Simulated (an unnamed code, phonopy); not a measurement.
# Calculated records

How SiC (Moissanite 3C, F-43m) expands on warming. It takes space group F-43m (No. 216, cubic). The conventional cell has a = 4.402 Å, b = 4.402 Å, c = 4.402 Å, α = 90.00°, β = 90.00°, γ = 90.00°. Nearest to Si lie 4 C at 1.91 Å. C has 4 Si at 1.91 Å nearest. Farther neighbours are not listed. The calculation used DFT RPBE, scalar-relativistic, plane waves, PAW in the unnamed code and phonopy 4.10.0, with cutoff 487.2 eV, 12×12×12 k-mesh, fixed occupations, highest temperature 1200 K, 4×4×4 q-mesh in one of its runs. The settings of these figures are RPBE, 487.2 eV, k 12×12×12, q 4×4×4, the volume expansion coefficient at 298 K is 8.231 1e-6/K and the C_P at 298 K is 14 J/mol-atom/K. The entropy at 298 K is 8.880 J/mol-atom/K. The isothermal bulk modulus at 298 K is 200.1 GPa, the Grüneisen parameter at 298 K is 0.7635 and the volume at 298 K is 10.76 Å³/atom. The principal linear expansion coefficients at 298 K are 2.744, 2.744, 2.744 1e-6/K. It took 4 runs, 5.4 min in all on 4 threads of Arm Neoverse V2, shared host (the runs of this entry). Near room temperature SiC (Moissanite 3C) expands by 8.23 × 10⁻⁶/K in volume by RPBE, with C_P = 14 J/(mol K) per mole of atoms and B_T = 200 GPa. C_P at room temperature is 56 % of the classical 3R an atom, so the stiffest modes are still partly frozen out. The program's warnings: phonon interpolation lacks quadrupole term and thermal expansion settings.

[Hosts, paths, dates, database ids (printed as entryN), source tags and the programs' standing remarks are cut or masked in the printed files.]

[A step with changed settings may run another functional than the one named; its input shows which.]
